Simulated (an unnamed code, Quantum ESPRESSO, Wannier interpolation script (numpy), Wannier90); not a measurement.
# NiPt: intrinsic Hall effects

Aim: the intrinsic anomalous Hall and Nernst conductivities of NiPt, and how far they are converged.

Main program and level: unnamed code; PBE, plane waves, spinors with spin–orbit coupling; Wannier interpolation.

Report form: the programs' logs are mostly left out.

## Step 1: Starting point

Symmetry: R-3m, No. 166, trigonal system. Conventional cell: a = 2.707 Å, b = 2.707 Å, c = 12.689 Å, α = 90.00°, β = 90.00°, γ = 120.00°. Nearest to Ni lie 6 Pt at 2.63 Å and 6 Ni at 2.71 Å. Nearest to Pt lie 6 Ni at 2.63 Å and 6 Pt at 2.71 Å. Farther neighbours are not listed.

The cell is taken from the Materials Project. The cell comes from a database of computed structures and need not be a phase that has been made.

## Step 2: The state with spin–orbit coupling

Without spin–orbit coupling the anomalous Hall conductivity of a collinear magnet vanishes, so the run uses two-component states. It also sets the energy scale for the windows of the Wannier step. With the coupling on, the direction of the moments lowers the symmetry and decides which components may be finite. A path through the zone is solved too, as a test for the model.

Starting order: parallel moments, majority spin along (0.00, 0.00, 1.00).

Contents of input.yaml:

```yaml
crystal:
  lattice:
    - [1.3535998424, 0.7815012334, 4.2296453483]
    - [-1.3535998424, 0.7815012334, 4.2296453483]
    - [0.0, -1.5630024668, 4.2296453483]
  atoms:
    - { symbol: Ni, position: [0.0, 0.0, 0.0], spin: 1.0, spin_axis: [0.0, 0.0, 1.0] }
    - { symbol: Pt, position: [0.5, 0.5, 0.5] }
kpoints:
  mp_grid: { grid: [9, 9, 9] }
  band_path:
    path:
      - [0.0, 0.0, 0.0]
      - [0.5, 0.5, 0.5]
      - [0.8105739669, 0.1894260331, 0.5]
      - [0.5, -0.1894260331, 0.1894260331]
      - [0.5, 0.0, 0.0]
      - [0.0, 0.0, 0.0]
    npoints: 15
scf:
  occupations: { method: fermi_dirac, width: 0.05 }
  n_extra_bands: 18
  max_iter: 120
hamiltonian:
  xc: pbe
  pseudopotentials: { kind: nc_fr }
magnetization:
  noncollinear: true
  spin_orbit: true
basis:
  ecutwfc: 1070.0
output:
  write_bands: true
  eigenvalues: true
checkpoint:
  write: ck
```

Launch:

```sh
$ dft run input.yaml --threads 2 --pin off --max-ram 6144MiB --backend cpu --events-out ev --progress --plain --runs-dir out
```

It took 1.7 min on 2 threads of Arm Neoverse V2, shared host; peak memory 0.82 GiB; 3.4 min of CPU time.

Read from the output:

| Property | Result |
| --- | --- |
| Fermi energy | 20.76 eV |
| magnetization | 0.9494 μB |

Spin moment about the atom, smooth weight 0.5 Å wide by atom:

```csv
atom,x (μB),y (μB),z (μB),size
Ni1,0.000,0.000,0.755,0.755
Pt2,0.000,0.000,0.187,0.187
```

The run ends ferromagnetic, in the typed pattern.

The cutoff lies under the one recommended for these potentials, to save time; total energies need not be converged at it.

## Step 3: Overlaps and projections

Hall sums need up to millions of k-points, far too many to solve directly. Wannier functions carry the Hamiltonian from a coarse mesh to any point. States in the frozen window are kept exactly on the mesh, and the wide outer window gives the s and p orbitals states to project on.

Trial orbitals: Ni 4s, Ni 4p, Ni 3d, Pt 6s, Pt 6p and Pt 5d (36 spinor functions). The windows are counted from the Fermi energy of the run before: outer to 44.0 eV above it, frozen to 3.0 eV.

input.yaml, the sections that differ from step 2:

```yaml
kpoints:
  mp_grid: { grid: [9, 9, 9] }
checkpoint:
  read: ck
  post_process_only: true
output:
  wannier:
    kmesh: [6, 6, 6]
    projections:
      - { species: Ni, l: s, shell: 4 }
      - { species: Ni, l: p, shell: 4 }
      - { species: Ni, l: d, shell: 3 }
      - { species: Pt, l: s, shell: 6 }
      - { species: Pt, l: p, shell: 6 }
      - { species: Pt, l: d, shell: 5 }
    seedname: w
    disentanglement: { window: [10.8, 64.81], frozen_window: [10.8, 23.76] }
# crystal, scf, hamiltonian, magnetization, basis: as in step 2
```

Elapsed: 17 min, on 2 threads; peak memory 2.9 GiB; 35 min of CPU time.

The run warns that some states missed the solver's threshold; the test on the path below shows whether that reached the model.

The run wrote the overlaps, projections and energies for the next step.

## Step 4: Interpolation on dense meshes

The Berry curvature peaks sharply where spin–orbit coupling splits states near the Fermi energy, so the sum is repeated on finer meshes, and a temperature smooths the occupation step.

A script picks the subspace from the projections, lowers the spread by a short descent, and takes spin and orbital operators from the orthonormalised projections. Pairs of states closer than 0.02 eV are damped in the spin and orbital sums (the key broadening serves the optics alone). Meshes are rounded to multiples of the Wannier mesh, and the results are averaged over the point group, which imposes its zeros and equalities. The tops of the windows are set anew from the energies on the Wannier mesh. The key l_leaves_out drops the listed p shells from the orbital operator. Vectors are given as (σ_yz, σ_zx, σ_xy). The axis is that of the majority spin, which the programs print as a positive magnetization (up less down electrons); the magnetic moment of electrons points against their spin, so papers that count along it give the other sign.

Contents of berry.in:

```
seed = w
model = projections
fermi_energy = 20.76205
temperature = 300
threads = 2
electrons = 20
moments = 0.000 0.000 0.755  -0.000 0.000 0.187
meshes = 18 18 18  36 36 36  54 54 54
reduce_mesh = true
outer_window = 10.8 63.58
frozen_window = 10.8 23.76
subspace_iterations = 15
spread_steps = 150
start = atomic
l_leaves_out = 2 5  # p shells of the metals
broadening = 0.1
plane = -0.0 -0.5 -0.5  0 1 0  0 0 1
plane_points = 61
node_window = 0.2
node_mesh = 14
tight_binding_limit = true
bands_file = bands.tsv
path = 0 0 0  0.5 0.5 0.5  0.81057397 0.18942603 0.5  0.5 -0.18942603 0.18942603  0.5 0 -0  0 0 0
check_window = 1.5
```

Launch:

```sh
$ python berry.py berry.in
```

It took 2.1 min on 2 threads; peak memory 0.97 GiB; 3 min of CPU time.

The model follows the run's bands within 1.5 eV of the Fermi energy to 3.2 meV r.m.s. and 39 meV at worst, inside the 50 and 400 meV that were set as limits.

Wannier model against the run's bands. Electronic bands along the path, in eV, zero at the Fermi level of the self-consistent run; # counts the bands kept:

```csv
point,#16,#17,#18,#19,#20,#21,#22,#23
Γ,-1.25,-0.77,-0.71,-0.56,-0.15,-0.15,-0.12,0.19
0.53 of the way,-1.58,-1.40,-1.38,-0.93,-0.85,-0.85,-0.55,-0.20
T,-1.47,-1.45,-1.45,-1.23,-1.11,-1.03,-0.87,-0.65
0.53 of the way,-1.14,-1.12,-1.02,-0.85,-0.35,-0.11,0.40,0.56
H2,-0.92,-0.79,-0.49,-0.01,0.18,4.44,4.59,4.65
0.53 of the way,-0.89,-0.82,-0.54,-0.09,0.14,4.41,4.50,4.60
H0,-0.92,-0.79,-0.49,-0.01,0.18,4.44,4.59,4.65
0.53 of the way,-0.87,-0.84,-0.74,-0.14,0.02,2.96,3.22,3.63
L,-0.92,-0.81,0.06,0.22,0.35,1.38,1.85,3.50
0.47 of the way,-1.59,-1.37,-0.99,-0.86,-0.77,-0.39,-0.06,4.26
Γ,-1.25,-0.77,-0.71,-0.56,-0.15,-0.15,-0.12,0.19
```

The same for DFT:

```
point    #16    #17    #18    #19    #20    #21    #22    #23
    Γ  -1.25  -0.77  -0.71  -0.56  -0.15  -0.15  -0.12   0.19
    T  -1.47  -1.45  -1.45  -1.23  -1.11  -1.03  -0.87  -0.65
   H2  -0.92  -0.79  -0.49   0.00   0.18   4.12   4.31   4.46
   H0  -0.92  -0.79  -0.49   0.00   0.18   4.12   4.31   4.46
    L  -0.92  -0.81   0.06   0.22   0.35   1.38   1.85   3.45
    Γ  -1.25  -0.77  -0.71  -0.56  -0.15  -0.15  -0.12   0.19
```

On the meshes from coarse to fine the Hall conductivity along the spin axis at 300 K reads 423, 118 and 196 S/cm. The last step changes it by about 40 %, so the sum is not converged.

On the meshes from coarse to fine the spin Hall component z:xy at 300 K reads 1574, 1573 and 1591 (hbar/e) S/cm. The last step changes it by about 1 %, so at the Fermi energy the sum has settled for this model.

T = 300 K, mesh [54, 54, 54]. Anomalous Hall conductivity, xy against shift of the Fermi energy, zero at the neutral filling:

shift of the Fermi energy (eV), anomalous Hall conductivity, xy (S/cm) and a bar from the least value:
```
    -1.50       -879 ###############
    -1.35       -482 ###################
    -1.20       -371 ####################
    -1.05       -697 #################
    -0.95       -936 ###############
    -0.80      -2506 
    -0.65      -1447 ##########
    -0.50      -1061 #############
    -0.35       -768 ################
    -0.20       -249 #####################
    -0.05         62 ########################
     0.00        196 #########################
     0.05        422 ###########################
     0.20        383 ###########################
     0.35        729 ##############################
     0.50        740 ##############################
     0.65        646 #############################
     0.80        361 ###########################
     0.95        226 #########################
     1.05        189 #########################
     1.20        149 #########################
     1.35        129 ########################
     1.50         88 ########################
```

T = 300 K, mesh [54, 54, 54]. Spin Hall conductivity, z:xy against shift of the Fermi energy, zero at the neutral filling:

```
shift of the Fermi energy (eV)  spin Hall conductivity, z:xy ((hbar/e) S/cm)
                         -1.50                                          -660
                         -1.35                                          -595
                         -1.20                                          -128
                         -1.05                                           112
                         -0.95                                           281
                         -0.80                                           813
                         -0.65                                          1103
                         -0.50                                          1315
                         -0.35                                          1233
                         -0.20                                          1494
                         -0.05                                          1549
                          0.00                                          1591
                          0.05                                          1680
                          0.20                                          1846
                          0.35                                          1716
                          0.50                                          1425
                          0.65                                          1145
                          0.80                                           803
                          0.95                                           621
                          1.05                                           541
                          1.20                                           467
                          1.35                                           401
                          1.50                                           392
```

The orbital current is built from atom-centred L of d and f shells and p of p-block atoms; its size, and at times its sign, hang on that choice and on the model.

T = 300 K, mesh [54, 54, 54]. Table of orbital Hall conductivity, z:xy by shift of the Fermi energy, zero at the neutral filling:

shift of the Fermi energy (eV), orbital Hall conductivity, z:xy ((hbar/e) S/cm) and a bar:
```
    -1.50       4590 ############################
    -1.35       4576 ############################
    -1.20       4841 ##############################
    -1.05       4660 #############################
    -0.95       4380 ###########################
    -0.80       3619 ######################
    -0.65       3124 ###################
    -0.50       2943 ##################
    -0.35       2578 ################
    -0.20       2278 ##############
    -0.05       1936 ############
     0.00       1744 ###########
     0.05       1548 #########
     0.20       1119 #######
     0.35        438 ##
     0.50        134 
     0.65         75 
     0.80         71 
     0.95        165 #
     1.05        234 #
     1.20        322 ##
     1.35        408 ##
     1.50        484 ###
```

Sign(Ω) log10(1 + |Ω|/Å²), Ω along z of the filled states over k along [0.0, 1.0, 0.0] and k along [0.0, 0.0, 1.0].

Ten even steps from '0' (-1.14) to '9' (1.56), each cell a mean:
```
751233334432454565444443333177
322233222110367864444444556653
222321122334467334565555667752
333212334444451234465544436643
332123444444444444444444445543
331234444444344444444444445444
431344444444444444444444455444
421444444444444444444444467444
211444443444444455554444455444
455545344444455666544444434465
449714444444568975444444413874
478314444444579865444444417944
564434444445666554444443545554
444554444455554444444344444112
444764444444444444444444444124
444554444444444444444444443134
444544444444444443444444432133
345544444444444444444444321233
346634445564432154444433212333
257766555565433764433221123222
356655444444468763011222332223
771333344444565454234433332157
```
Columns: k along [0.0, 1.0, 0.0] from -0.5 to 0.5; rows upwards: k along [0.0, 0.0, 1.0] from -0.5 to 0.5.

Touching points found near the Fermi energy:

| k1 | k2 | k3 | lower band of the model | E - EF (eV) | Chern number (0: line or unresolved) |
| --- | --- | --- | --- | --- | --- |
| 0.0151 | 0.0135 | 0.0135 | 20 | -0.17 | 0 |
| 0.3741 | -0.1952 | -0.1952 | 18 | -0.063 | 0 |
| -0.1952 | 0.3741 | -0.1952 | 18 | -0.063 | 0 |
| -0.1946 | -0.1946 | 0.3745 | 18 | -0.062 | 0 |
| 0.1946 | 0.1946 | -0.3745 | 18 | -0.062 | 0 |
| -0.3741 | 0.1952 | 0.1952 | 18 | -0.063 | 0 |
| 0.1952 | -0.3741 | 0.1952 | 18 | -0.063 | 0 |
| 0.026 | 0.026 | 0.026 | 21 | -0.164 | 1 |
| 0.0281 | 0.0281 | -0.326 | 21 | -0.029 | 1 |
| -0.326 | 0.0281 | 0.0281 | 21 | -0.029 | 1 |
| 0.0281 | -0.326 | 0.0281 | 21 | -0.029 | 1 |
| 0.3131 | -0.0537 | 0.0962 | 21 | 0.096 | 0 |
| -0.0537 | 0.3131 | 0.0962 | 21 | 0.096 | 0 |
| -0.0536 | 0.0962 | 0.3132 | 21 | 0.096 | 0 |
| 0.0962 | -0.0536 | 0.3132 | 21 | 0.096 | 0 |
| 0.313 | 0.096 | -0.0538 | 21 | 0.096 | 0 |
| 0.096 | 0.3131 | -0.0538 | 21 | 0.096 | 0 |
| 0.3903 | 0.3903 | -0.165 | 17 | -0.048 | 0 |
| 0.3903 | -0.1647 | 0.3905 | 17 | -0.047 | 0 |
| -0.1647 | 0.3903 | 0.3905 | 17 | -0.047 | 0 |
| -0.0962 | 0.0536 | -0.3132 | 21 | 0.096 | 0 |
| 0.0536 | -0.0962 | -0.3132 | 21 | 0.096 | 0 |
| -0.3131 | 0.0537 | -0.0962 | 21 | 0.096 | 0 |
| 0.0537 | -0.3131 | -0.0962 | 21 | 0.096 | 0 |
| -0.313 | -0.096 | 0.0538 | 21 | 0.096 | 0 |
| -0.096 | -0.3131 | 0.0538 | 21 | 0.096 | 0 |
| 0.1108 | -0.41 | -0.4003 | 17 | 0.031 | 1 |
| -0.4003 | -0.41 | 0.1109 | 17 | 0.031 | 1 |
| -0.41 | 0.1108 | -0.4003 | 17 | 0.031 | 1 |
| -0.3723 | -0.4474 | -0.0354 | 20 | 0.103 | 1 |
| -0.3722 | -0.0355 | -0.4473 | 20 | 0.103 | 1 |
| -0.0355 | -0.3722 | -0.4473 | 20 | 0.103 | 1 |
| -0.0036 | -0.0036 | 0.4034 | 19 | -0.022 | 0 |
| -0.0038 | 0.4031 | -0.004 | 19 | -0.021 | 0 |
| 0.4031 | -0.0038 | -0.004 | 19 | -0.021 | 0 |
| 0.4474 | 0.3723 | 0.0354 | 20 | 0.103 | -1 |
| 0.0355 | 0.3722 | 0.4473 | 20 | 0.103 | -1 |
| 0.3722 | 0.0355 | 0.4473 | 20 | 0.103 | -1 |
| 0.3643 | 0.3928 | -0.1045 | 16 | -0.191 | -1 |
| 0.3643 | -0.1044 | 0.3928 | 16 | -0.191 | -1 |

Lorentzian half width 0.1 eV; sound only where both levels lie in the frozen window. The interband conductivity by photon energy:

| photon energy (eV) | Re xx = Re yy (S/cm) | Re zz (S/cm) | Re xy (S/cm) | Im xy (S/cm) |
| --- | --- | --- | --- | --- |
| 0.0000 | 6006 | 6393 | 210 | 0 |
| 0.2500 | 7447 | 8962 | -148 | 630 |
| 0.5000 | 7676 | 8731 | -733 | -17 |
| 0.7500 | 7699 | 7845 | -432 | -231 |
| 1.0000 | 7232 | 7003 | -347 | -286 |
| 1.2500 | 6852 | 6711 | -276 | -388 |
| 1.5000 | 6660 | 6535 | -72 | -396 |
| 1.7500 | 6184 | 6454 | -13 | -300 |
| 2.0000 | 5450 | 6374 | 55 | -356 |
| 2.2500 | 4584 | 5443 | 163 | -214 |
| 2.5000 | 4075 | 4547 | 116 | -115 |
| 2.7500 | 3900 | 4166 | 100 | -93 |
| 3.0000 | 3901 | 3955 | 56 | -72 |
| 3.2500 | 4022 | 3710 | 77 | -72 |
| 3.5000 | 3876 | 3547 | 78 | -21 |
| 3.7500 | 3819 | 3373 | 17 | -5 |
| 4.0000 | 3685 | 3245 | -26 | -32 |
| 4.2500 | 3491 | 3212 | 4 | -83 |
| 4.5000 | 3265 | 3149 | 53 | -59 |
| 4.7500 | 3034 | 3196 | 11 | -32 |
| 5.0000 | 3065 | 3260 | 3 | -56 |
| 5.2500 | 2954 | 3358 | 28 | -61 |
| 5.5000 | 2965 | 3427 | 25 | -47 |
| 5.7500 | 3049 | 3402 | 22 | -52 |
| 6.0000 | 3191 | 3408 | 27 | -58 |

## Step 5: Another try

One choice of the model is changed to see whether the results hang on it: a higher frozen window.

Contents of berry.in:

```
seed = w
model = projections
fermi_energy = 20.76205
temperature = 300
threads = 2
electrons = 20
moments = 0.000 0.000 0.755  -0.000 0.000 0.187
meshes = 18 18 18  36 36 36
reduce_mesh = true
outer_window = 10.8 63.58
subspace_iterations = 15
spread_steps = 150
start = atomic
l_leaves_out = 2 5  # p shells of the metals
broadening = 0.1
frozen_window = 10.8 26.76
bands_file = bands.tsv
path = 0 0 0  0.5 0.5 0.5  0.81057397 0.18942603 0.5  0.5 -0.18942603 0.18942603  0.5 0 -0  0 0 0
check_window = 1.5
```

Launch:

```sh
$ python berry.py berry.in
```

Elapsed: 55 s, on 2 threads; peak memory 0.98 GiB; 75 s of CPU time.

This step gave:

```
gauge-invariant spread                             : 25.04 Å²
miss along the path near the Fermi energy, r.m.s.  : 0.004508 eV
miss along the path near the Fermi energy, largest : 0.04200 eV
total spread                                       : 40.47 Å²
```

On the same mesh the Hall value goes from 118 to 52.6 S/cm, a change of 56 %, on a mesh that isn't converged, so noise and choice aren't told apart. The Nernst value goes from -6.5 to -6.5 A/(m K).

## Step 6: A changed input

One choice of the model is changed to see whether the results hang on it: no averaging over the point group.

berry.in: that of step 5 with these lines changed.

```diff
@@ -7,5 +7,5 @@
 moments = 0.000 0.000 0.755  -0.000 0.000 0.187
-meshes = 18 18 18  36 36 36
-reduce_mesh = true
+meshes = 18 18 18
 outer_window = 10.8 63.58
+frozen_window = 10.8 23.76
 subspace_iterations = 15
@@ -15,3 +15,4 @@
 broadening = 0.1
-frozen_window = 10.8 26.76
+symmetrise = false
+reduce_mesh = false
 bands_file = bands.tsv
```

Launch:

```sh
$ python berry.py berry.in
```

It took 49 s on 2 threads; peak memory 0.98 GiB.

Numbers from this step:

```yaml
gauge_invariant_spread: 24.71 Å²
miss_along_the_path_near_the_fermi_energy_r_m_s: 0.003153 eV
miss_along_the_path_near_the_fermi_energy_largest: 0.03893 eV
total_spread: 40.01 Å²
```

On the same mesh the Hall value goes from 423 to 420 S/cm, a change of 0.60 %, on a mesh that isn't converged, so noise and choice aren't told apart. The Nernst value goes from -4.9 to -4.7 A/(m K).

## Step 7: What came out

| Quantity | Value |
| --- | --- |
| state | ferromagnetic |
| anomalous Hall conductivity at 300 K (yz, zx, xy) | 0, 0, 196 S/cm |
| anomalous Nernst conductivity at 300 K | 0, 0, -3.0 A/(m K), in doubt |
| spin Hall conductivity z:xy (spin:current,field) at 300 K | 1591 (hbar/e) S/cm |
| Wannier functions | 36, miss along the path 3.2 meV r.m.s. near the Fermi energy |

What this shows: At 300 K the intrinsic Hall conductivity along the spin axis is 196 S/cm (in doubt, see below). The spin Hall conductivity z:xy is 1591 (hbar/e) S/cm, of the size found in the strongest spin Hall conductors. Within ±1.0 eV this spin Hall component is largest in size, about 1966, with the Fermi energy shifted by 0.15 eV; away from zero shift the mesh wasn't checked. In doubt: the Hall value (not converged in the mesh; on the coarsest mesh the averaging over the point group removed a part that isn't small against it) and the Nernst value (not converged in the mesh). A shift of the Fermi energy by ±0.1 eV moves the largest component between 61.8 and 570 S/cm, so doping, disorder or another functional can change it much. The curvature on the map reaches about 151 Å². The search found 15 touching points with a Chern number within 0.2 eV of the Fermi energy; their charges sum to +5, so the list is not whole. In the results only the spin Hall component with the spin along the moments is given; where spin–orbit splittings are small, it also hangs on the damping of close pairs (0.02 eV here). Only the intrinsic part is computed; wherever there are carriers, scattering adds side-jump and skew parts of either sign. The typed magnetic state was kept; it was not shown to be the lowest, and a real sample may order otherwise. The cell comes from a database of computed structures and need not be a phase that has been made.

[Logs and program files are shortened in this print: banners, set-up blocks, solver, clock and traceback lines can be left out without a mark of their own.]

[Logs are printed without paths, hosts, clocks, repeated set-up lines and the standing remarks that a program may print on its own settings, such as how far it seeks lower states.]

[Hosts, paths, dates, database ids (printed as entryN), source tags and the programs' standing remarks are cut or masked in the printed files.]

[Where a cell is said to come from a database of computed structures, the database is the Materials Project.]

[Lattice constants of own cells that a recipe calls measured were typed without a cited source.]

[This study's Quantum ESPRESSO runs used version 7.5.]
